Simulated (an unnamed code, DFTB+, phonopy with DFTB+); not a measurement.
# LiCl (P6_3mc): cheap methods against DFT phonons

Aim: how near do cheap force models come to DFT for the phonons of LiCl (P6_3mc)?

Program: the unnamed code. Level of theory: DFT LDA, scalar-relativistic, plane waves, PAW (first level). Results are calculated unless marked as measured.

### Step 1. Set-up

The structure is hexagonal, space group P6_3mc (No. 186). The conventional cell has a = 3.925 Å, b = 3.925 Å, c = 6.357 Å, α = 90.00°, β = 90.00°, γ = 120.00°. Nearest to Li lie 4 Cl at 2.40 Å. Nearest to Cl lie 4 Li at 2.40 Å. Farther neighbours and most contacts between anions are not listed.

### Step 2. A first look

A cheap run with smearing and empty bands tells whether the crystal has a gap, which sets the smearing width and the k meshes later on.

input.yaml reads:

```yaml
crystal:
  lattice:
    - [3.92488221, 0.0, 0.0]
    - [-1.9624411, 3.3990477, 0.0]
    - [0.0, 0.0, 6.357161]
  atoms:
    - { symbol: Li, position: [0.66666667, 0.33333333, 0.876017] }
    - { symbol: Li, position: [0.33333333, 0.66666667, 0.376017] }
    - { symbol: Cl, position: [0.66666667, 0.33333333, 0.498984] }
    - { symbol: Cl, position: [0.33333333, 0.66666667, 0.998984] }
kpoints:
  mp_grid: { grid: [6, 6, 4] }
hamiltonian:
  xc: lda
scf:
  occupations: { method: gaussian, width: 0.1 }
output:
  forces: true
  stress: true
  eigenvalues: true
```

On the command line:

```console
$ dft run input.yaml --threads 2 --pin off --max-ram 5120MiB --backend cpu --events-out ev --progress --plain --runs-dir out
```

Numbers of over 12 decimals in the logs are rounded to 6 here.

The program printed:

```text
Engine: dft, x86_64-unknown-linux-gnu
Pseudopotentials: kind: paw
Pseudopotential: Li, paw, valence charge 3, recommended cutoff 420 eV (normal), Li.paw
Pseudopotential: Cl, paw, valence charge 7, recommended cutoff 420 eV (normal), Cl.paw
Functional definition: SPW92
  exchange = slater_x
  correlation = pw_c
Crystal: 4 atoms, lattice volume = 84.810 Å³
Basis set: ecut = 420 eV, 1701 PW (Γ)
Bands: 14, of which v1, the nominal top of the filled ones, is band 10 counted from 1 (9 counted from 0)
Symmetry: 12 space group operations
Space group: P63mc (ITA 186), of the structure as read, at distance tolerance 4.4e-5 Å
k-points: 21 of 144 (time reversal used)
Non-local potential: Li, projectors of the file, l = 0: 3, l = 1: 2, l = 2: 1
Non-local potential: Cl, projectors of the file, l = 0: 2, l = 1: 2, l = 2: 2
PAW form: soft (Blöchl's): semilocal exchange-correlation on the pseudo side does not see the compensation charge
[...]
E_smearing   = -0.000000  (= −TS)
  E_closure    = 0.000000  (closes the sum)
  Σ components = -2498.728544   (vs F -2498.728544, Δ=0.00e0)
--- Forces (eV/Å), atoms counted from 1 ---
  atom   1  Li     0.00000000     0.00000000     0.01563333
  atom   2  Li     0.00000000    -0.00000000     0.01563333
  atom   3  Cl    -0.00000000    -0.00000000    -0.01564227
  atom   4  Cl    -0.00000000     0.00000000    -0.01564227
  max |Σ_I F_I| component: 1.79e-5 eV/Å
--- Stress (GPa, compression-positive) ---
       -2.670315      -0.000000      -0.000000
        0.000000      -2.670315      -0.000000
       -0.000000       0.000000      -2.835839
  P = ⅓ Tr σ = -2.7255 GPa (-27.255 kbar)
--- Band table (eV; the first three rows and the last of 21) ---
  k-point 0: bands = [... 6 lower, -1.0003, -0.6866, -0.6866, -0.6680, 4.8475, 7.1326, 8.9790, 8.9790]
  k-point 1: bands = [... 6 lower, -0.9559, -0.9559, -0.7341, -0.7341, 5.2696, 6.8900, 8.9984, 8.9984]
  k-point 2: bands = [... 6 lower, -0.8466, -0.8466, -0.8466, -0.8466, 6.1594, 6.1594, 9.1540, 9.1540]
  k-point 20: bands = [... 6 lower, -2.0611, -2.0611, -1.0777, -1.0777, 7.6616, 7.6616, 7.7823, 7.7823]
[key lines of the parts left out:]
SCF converged after 6 iterations
Free energy (F): -2498.728544 eV
Fermi energy:    2.089709 eV
```

Run time: 2.4 s. Hardware: 2 threads of Intel Xeon Platinum 8488C (Sapphire Rapids), shared host; peak memory 0.38 GiB; 3.2 s of CPU time.

Numbers from this step:

```yaml
pressure: -2.725 GPa
gap_on_the_k_mesh: 5.516 eV
volume_per_atom: 21.20 Å³
```

A gap of 5.5 eV opens on this mesh, so the crystal is taken as an insulator; the start stands at -2.7 GPa.

### Step 3. Relaxing the cell and atoms

Harmonic phonons need atoms free of forces, and the cell at zero pressure is wanted, so the reference level first brings cell and atoms to rest.

Edit input.yaml of step 2 so:

```diff
@@ -15,3 +15,3 @@
 scf:
-  occupations: { method: gaussian, width: 0.1 }
+  occupations: { method: gaussian, width: 0.02 }
 output:
@@ -20 +20,6 @@
   eigenvalues: true
+relax:
+  adjacent_minimum: "off"
+  f_tol: 0.005
+  max_steps: 80
+  cell: { stress_tol: 0.05 }
```

The program printed:

```text
[...]
Crystal: 4 atoms, lattice volume = 84.810 Å³
Basis set: ecut = 420 eV, 1701 PW (Γ)
Bands: 14, of which v1, the nominal top of the filled ones, is band 10 counted from 1 (9 counted from 0)
Symmetry: 12 space group operations
[...]
k-points: 21 of 144 (time reversal used)
[...]
SCF iter   1: F=—  HF=-2498.745821 eV  |F-HF|=—  |Δ(HF+E_count)|=         —  Δρ=6.11e-3  dr2=2.84e-2  ethr=1.77e-3  ⟨swp⟩=5.2  Hψ=1572  notcnv=0
[...]
SCF iter   6: F=-2498.728544 eV  HF=-2498.728544 eV  |F-HF|=7.73e-9  |Δ(HF+E_count)|=   5.57e-7  Δρ=2.48e-6  dr2=7.76e-9  ethr=5.00e-10  ⟨swp⟩=5.0  Hψ=1334  notcnv=0
SCF 1 converged in 6 iterations: F = -2498.728544 eV  dr2 = 7.76e-9
[...]
relax step   1: F+E_penalty+E_count = -2498.72854408 eV  Δ(F+E_penalty+E_count) = +0.000e0 eV  max|allowed force component| = 1.564e-2 eV/Å  Δτ_max = 0.0000 Å  P = -2.725 GPa  Ω = 84.810 Å³  (6 SCF iters, dr2 threshold 1.00e-7 eV, accepted)
[...]
relax step   2: F+E_penalty+E_count = -2498.79493009 eV  Δ(F+E_penalty+E_count) = -6.639e-2 eV  max|allowed force component| = 1.221e-2 eV/Å  Δτ_max = 0.0049 Å  P = -1.514 GPa  Ω = 79.919 Å³  energy of the carried Pulay correction = +1.024e-4 eV  (5 SCF iters, dr2 threshold 4.00e-7 eV, accepted)
[...]
relax step   4: F+E_penalty+E_count = -2498.81748895 eV  Δ(F+E_penalty+E_count) = -1.230e-3 eV  max|allowed force component| = 8.742e-3 eV/Å  Δτ_max = 0.0059 Å  P = +0.007 GPa  Ω = 75.470 Å³  energy of the carried Pulay correction = +2.009e-4 eV  (4 SCF iters, dr2 threshold 4.00e-7 eV, accepted)
[...]
relax step   6: F+E_penalty+E_count = -2498.81730404 eV  Δ(F+E_penalty+E_count) = +2.278e-4 eV  max|allowed force component| = 1.310e-3 eV/Å  Δτ_max = 0.0000 Å  P = -0.005 GPa  Ω = 75.504 Å³  stress off target by 9.30e-3 GPa  SCF on the basis re-selected at this cell (its energy is not comparable with the rows above)  (4 SCF iters)
basis re-selected at this cell: Δ(F+E_penalty+E_count) = +2.278e-4 eV, ΔP = +0.002 GPa vs the last step (what re-selecting the basis moved, of the pressure what is left beyond the Pulay correction that the steps carried, after the strain that the cell walked since its last selection, with what the two solves' SCF thresholds leave and, on support functions, any second-order correction that the steps lacked; it is no m [...]
SCF converged after 4 iterations
Free energy (F): -2498.817304 eV
[...]
Internal energy: -2498.817304 eV  (E = F + TS)
E sigma→0 (E₀):  -2498.817304 eV
Fermi energy:    3.132373 eV
[...]
--- Forces (eV/Å), atoms counted from 1 ---
  atom   1  Li     0.00000000    -0.00000000     0.00130944
  atom   2  Li    -0.00000000     0.00000000     0.00130944
  atom   3  Cl    -0.00000000     0.00000000    -0.00131001
  atom   4  Cl     0.00000000     0.00000000    -0.00131001
  max |Σ_I F_I| component: 1.13e-6 eV/Å
--- Stress (GPa, compression-positive) ---
       -0.002867       0.000000      -0.000000
        0.000000      -0.002867      -0.000000
       -0.000000      -0.000000      -0.009300
  P = ⅓ Tr σ = -0.0050 GPa (-0.050 kbar)
--- Band table (eV; the first three rows and the last of 21) ---
  k-point 0: bands = [... 6 lower, -0.3182, 0.0882, 0.0882, 0.2025, 6.0622, 8.2846, 9.8138, 9.8138]
  k-point 1: bands = [... 6 lower, -0.2610, -0.2557, 0.0262, 0.0262, 6.5160, 8.0840, 9.8245, 9.8245]
  k-point 2: bands = [... 6 lower, -0.1198, -0.1198, -0.1198, -0.1198, 7.4221, 7.4221, 10.0454, 10.0454]
  k-point 20: bands = [... 6 lower, -1.5671, -1.5671, -0.3030, -0.3030, 8.6390, 8.6390, 8.8340, 8.8340]
--- Relaxed structure (5 steps of the walk, 5 accepted, 1 SCFs on fresh bases) ---
  F+E_penalty+E_count = -2498.81730404 eV   max|allowed force component| = 1.310e-3 eV/Å   (the final SCF, on the basis selected at the relaxed cell)
  cell:  # Å, volume = 75.5038 Å³
    - [3.798283, -2.793637734755684e-9, 0]
    - [-1.899142, 3.289410, 0]
    - [0, 0, 6.043155]
  atoms:
    - { symbol: Li, position: [0.666667, 0.333333, 0.878733] }
    - { symbol: Li, position: [0.333333, 0.666667, 0.378733] }
    - { symbol: Cl, position: [0.666667, 0.333333, 0.496268] }
    - { symbol: Cl, position: [0.333333, 0.666667, 0.996268] }
```

The job ended after 6.8 s (2 threads; peak memory 0.41 GiB).

Relaxation path:

```tsv
step	energy less that of the first step (eV)	largest force component (eV/Å)	pressure (GPa)	volume (Å³)
1	0.0000	0.0156	-2.73	84.81
2	-0.0664	0.0122	-1.51	79.92
3	-0.0877	0.0074	0.40	74.53
4	-0.0889	0.0087	0.01	75.47
5	-0.0890	0.0013	-0.01	75.50
6*	-0.0888	0.0013	-0.01	75.50
```

Relaxation steps marked * repeat the geometry before them on a plane-wave basis chosen anew for their cell, so energy and pressure can jump there.

Forces are held to the 12 operations that the run works with; a distortion that breaks them can't arise in this run.

```tsv
conventional cell, symmetrised	before	after	change
a (Å)	3.925	3.798	-3.2 %
b (Å)	3.925	3.798	-3.2 %
c (Å)	6.357	6.043	-4.9 %
volume (Å³/atom)	21.20	18.88	-11.0 %
```

The atoms that moved most (Å, as changes of fractional coordinates times the final cell):

```tsv
atom	dx	dy	dz	length
Li2	0.000	0.000	0.016	0.016
Cl4	0.000	0.000	-0.016	0.016
Cl3	0.000	0.000	-0.016	0.016
Li1	0.000	0.000	0.016	0.016
```

The relaxed structure:

```xyz
4
Lattice="3.7983 0.0000 0.0000 -1.8991 3.2894 0.0000 0.0000 0.0000 6.0432" Properties=species:S:1:pos:R:3 pbc="T T T"
Li    1.8991    1.0965    5.3103
Li    0.0000    2.1929    2.2887
Cl    1.8991    1.0965    2.9990
Cl    0.0000    2.1929    6.0206
```

Worked out from the results:

* pressure: -0.005011 GPa
* gap on the k-mesh: 5.860 eV
* volume per atom: 18.88 Å³

### Step 4. Relaxing the cell and atoms

The search is taken up again from its last cell.

input.yaml, the sections that differ from step 3:

```yaml
crystal:
  lattice:
    - [3.7982832657, -2.8e-09, 0.0]
    - [-1.8991416304, 3.2894098003, 0.0]
    - [0.0, 0.0, 6.0431545202]
  atoms:
    - { symbol: Li, position: [0.6666666667, 0.3333333333, 0.8787334964] }
    - { symbol: Li, position: [0.3333333333, 0.6666666667, 0.3787334964] }
    - { symbol: Cl, position: [0.6666666667, 0.3333333333, 0.4962675036] }
    - { symbol: Cl, position: [0.3333333333, 0.6666666667, 0.9962675036] }
# kpoints, hamiltonian, scf, output, relax: as in step 3
```

The program printed:

```text
[...]
Crystal: 4 atoms, lattice volume = 75.504 Å³
Basis set: ecut = 420 eV, 1461 PW (Γ)
Bands: 14, of which v1, the nominal top of the filled ones, is band 10 counted from 1 (9 counted from 0)
Symmetry: 12 space group operations
[...]
k-points: 21 of 144 (time reversal used)
[...]
SCF iter   1: F=—  HF=-2498.834304 eV  |F-HF|=—  |Δ(HF+E_count)|=         —  Δρ=6.53e-3  dr2=2.68e-2  ethr=1.77e-3  ⟨swp⟩=5.2  Hψ=1598  notcnv=0
[...]
SCF iter   6: F=-2498.817304 eV  HF=-2498.817304 eV  |F-HF|=5.56e-9  |Δ(HF+E_count)|=   4.40e-7  Δρ=2.66e-6  dr2=7.10e-9  ethr=5.00e-10  ⟨swp⟩=5.0  Hψ=1277  notcnv=0
SCF 1 converged in 6 iterations: F = -2498.817304 eV  dr2 = 7.10e-9
[...]
relax step   1: F+E_penalty+E_count = -2498.81730404 eV  Δ(F+E_penalty+E_count) = +0.000e0 eV  max|allowed force component| = 1.308e-3 eV/Å  Δτ_max = 0.0000 Å  P = -0.005 GPa  Ω = 75.504 Å³  (6 SCF iters, dr2 threshold 1.00e-7 eV, accepted)
[...]
SCF 2 converged in 4 iterations: F = -2498.817304 eV  dr2 = 3.58e-11
relax step   2: F+E_penalty+E_count = -2498.81730404 eV  Δ(F+E_penalty+E_count) = -5.093e-10 eV  max|allowed force component| = 1.310e-3 eV/Å  Δτ_max = 0.0000 Å  P = -0.005 GPa  Ω = 75.504 Å³  stress off target by 9.29e-3 GPa  SCF on the basis re-selected at this cell (its energy is not comparable with the rows above)  (4 SCF iters)
basis re-selected at this cell: Δ(F+E_penalty+E_count) = -5.093e-10 eV, ΔP = +0.000 GPa vs the last step (what re-selecting the basis moved, of the pressure what is left beyond the Pulay correction that the steps carried, after the strain that the cell walked since its last selection, with what the two solves' SCF thresholds leave and, on support functions, any second-order correction that the steps lacked; it is no  [...]
SCF converged after 4 iterations
Free energy (F): -2498.817304 eV
[...]
Internal energy: -2498.817304 eV  (E = F + TS)
E sigma→0 (E₀):  -2498.817304 eV
Fermi energy:    3.132375 eV
[...]
--- Forces (eV/Å), atoms counted from 1 ---
  atom   1  Li    -0.00000000     0.00000000     0.00130971
  atom   2  Li     0.00000000    -0.00000000     0.00130971
  atom   3  Cl     0.00000000     0.00000000    -0.00131001
  atom   4  Cl    -0.00000000    -0.00000000    -0.00131001
  max |Σ_I F_I| component: 6.04e-7 eV/Å
--- Stress (GPa, compression-positive) ---
       -0.002861      -0.000000      -0.000000
       -0.000000      -0.002861       0.000000
        0.000000      -0.000000      -0.009294
  P = ⅓ Tr σ = -0.0050 GPa (-0.050 kbar)
--- Band table (eV; the first three rows and the last of 21) ---
  k-point 0: bands = [... 6 lower, -0.3182, 0.0882, 0.0882, 0.2025, 6.0622, 8.2846, 9.8138, 9.8138]
  k-point 1: bands = [... 6 lower, -0.2610, -0.2557, 0.0263, 0.0263, 6.5160, 8.0840, 9.8245, 9.8245]
  k-point 2: bands = [... 6 lower, -0.1198, -0.1198, -0.1198, -0.1198, 7.4221, 7.4221, 10.0454, 10.0454]
  k-point 20: bands = [... 6 lower, -1.5671, -1.5671, -0.3030, -0.3030, 8.6390, 8.6390, 8.8340, 8.8340]
--- Relaxed structure (1 steps of the walk, 1 accepted, 1 SCFs on fresh bases) ---
[...]
cell:  # Å, volume = 75.5038 Å³
    - [3.798283, -2.8145082570472247e-9, 0.0]
    - [-1.899142, 3.289410, 0.0]
    - [0.0, 0.0, 6.0431545202]
  atoms:
    - { symbol: Li, position: [0.666667, 0.333333, 0.8787334964] }
    - { symbol: Li, position: [0.333333, 0.666667, 0.3787334964] }
    - { symbol: Cl, position: [0.666667, 0.333333, 0.496268] }
    - { symbol: Cl, position: [0.333333, 0.666667, 0.9962675036] }
```

Elapsed: 2 s, on 2 threads; peak memory 0.4 GiB.

Little changed from the start: no atom moved by 0.005 Å and no cell edge by 0.1 %.

Numbers from this step:

```
pressure : -0.005005 GPa
```

### Step 5. Tight relaxation

Linear response wants forces and stress near zero, so the relaxation is tightened. Mesh or smearing change with it, which can move the cell a little.

Edit input.yaml of step 4 so:

```diff
@@ -15,3 +15,3 @@
 scf:
-  occupations: { method: gaussian, width: 0.02 }
+  occupations: { method: fixed }
 output:
@@ -22,4 +22,4 @@
   adjacent_minimum: "off"
-  f_tol: 0.005
-  max_steps: 80
-  cell: { stress_tol: 0.05 }
+  f_tol: 0.001
+  max_steps: 60
+  cell: { stress_tol: 0.01 }
```

The program printed:

```text
[...]
Crystal: 4 atoms, lattice volume = 75.504 Å³
Basis set: ecut = 420 eV, 1461 PW (Γ)
Bands: 14, of which v1, the nominal top of the filled ones, is band 10 counted from 1 (9 counted from 0)
Symmetry: 12 space group operations
[...]
k-points: 21 of 144 (time reversal used)
[...]
SCF iter   1: F=—  HF=-2498.834304 eV  |F-HF|=—  |Δ(HF+E_count)|=         —  Δρ=6.53e-3  dr2=2.68e-2  ethr=1.77e-3  ⟨swp⟩=4.1  Hψ=1300  notcnv=0  defer=39
[...]
SCF iter   6: F=-2498.817304 eV  HF=-2498.817304 eV  |F-HF|=5.56e-9  |Δ(HF+E_count)|=   4.38e-7  Δρ=2.64e-6  dr2=7.07e-9  ethr=5.00e-10  ⟨swp⟩=6.0  Hψ=1460  notcnv=0
SCF 1 converged in 6 iterations: F = -2498.817304 eV  dr2 = 7.07e-9
[...]
relax step   1: F+E_penalty+E_count = -2498.81730404 eV  Δ(F+E_penalty+E_count) = +0.000e0 eV  max|allowed force component| = 1.308e-3 eV/Å  Δτ_max = 0.0000 Å  P = -0.005 GPa  Ω = 75.504 Å³  (6 SCF iters, dr2 threshold 1.00e-7 eV, accepted)
[...]
relax step   2: F+E_penalty+E_count = -2498.81730572 eV  Δ(F+E_penalty+E_count) = -1.688e-6 eV  max|allowed force component| = 1.080e-3 eV/Å  Δτ_max = 0.0002 Å  P = -0.003 GPa  Ω = 75.497 Å³  energy of the carried Pulay correction = +1.537e-7 eV  (4 SCF iters, dr2 threshold 1.07e-10 eV, accepted)
[...]
relax step   4: F+E_penalty+E_count = -2498.81730614 eV  Δ(F+E_penalty+E_count) = +2.687e-6 eV  max|allowed force component| = 9.173e-5 eV/Å  Δτ_max = 0.0000 Å  P = +0.003 GPa  Ω = 75.482 Å³  stress off target by 3.17e-3 GPa  SCF on the basis re-selected at this cell (its energy is not comparable with the rows above)  (4 SCF iters)
[...]
SCF converged after 4 iterations
Free energy (F): -2498.817306 eV
[...]
Internal energy: -2498.817306 eV  (E = F + TS)
E sigma→0 (E₀):  -2498.817306 eV
Fermi energy:    0.208645 eV
[...]
--- Forces (eV/Å), atoms counted from 1 ---
  atom   1  Li    -0.00000000    -0.00000000     0.00009173
  atom   2  Li     0.00000000     0.00000000     0.00009173
  atom   3  Cl     0.00000000     0.00000000    -0.00009173
  atom   4  Cl    -0.00000000    -0.00000000    -0.00009173
  max |Σ_I F_I| component: 1.30e-8 eV/Å
--- Stress (GPa, compression-positive) ---
        0.003171      -0.000000       0.000000
       -0.000000       0.003171      -0.000000
        0.000000      -0.000000       0.002575
  P = ⅓ Tr σ = 0.0030 GPa (0.030 kbar)
--- Band table (eV; the first three rows and the last of 21) ---
  k-point 0: bands = [... 6 lower, -0.3193, 0.0888, 0.0888, 0.2086, 6.0656, 8.2878, 9.8113, 9.8113]
  k-point 1: bands = [... 6 lower, -0.2620, -0.2505, 0.0265, 0.0265, 6.5199, 8.0879, 9.8217, 9.8217]
  k-point 2: bands = [... 6 lower, -0.1202, -0.1202, -0.1202, -0.1202, 7.4267, 7.4267, 10.0426, 10.0426]
  k-point 20: bands = [... 6 lower, -1.5658, -1.5658, -0.2976, -0.2976, 8.6397, 8.6397, 8.8399, 8.8399]
--- Relaxed structure (3 steps of the walk, 3 accepted, 1 SCFs on fresh bases) ---
[...]
cell:  # Å, volume = 75.4816 Å³
    - [3.799277, -2.8152448524467765e-9, 0]
    - [-1.899639, 3.290271, 0]
    - [0, 0, 6.038216]
  atoms:
    - { symbol: Li, position: [0.666667, 0.333333, 0.878908] }
    - { symbol: Li, position: [0.333333, 0.666667, 0.378908] }
    - { symbol: Cl, position: [0.666667, 0.333333, 0.496093] }
    - { symbol: Cl, position: [0.333333, 0.666667, 0.996093] }
```

Elapsed: 3.8 s, on 2 threads; peak memory 0.39 GiB.

Little changed from the start: no atom moved by 0.005 Å and no cell edge by 0.1 %.

Worked out from the results:

* pressure: 0.002972 GPa
* gap on the k-mesh: 5.857 eV
* volume per atom: 18.87 Å³

The pressure is down to 0.003 GPa, small enough for phonons.

(Part 1 of 5 ends here.)

[Host names and launcher messages were left out of these logs when they were recorded.]

[Logs are printed without paths, hosts, clocks, repeated set-up lines and the standing remarks that a program may print on its own settings, such as how far it seeks lower states.]

[Hosts, paths, dates, database ids (printed as entryN), source tags and the programs' standing remarks are cut or masked in the printed files.]
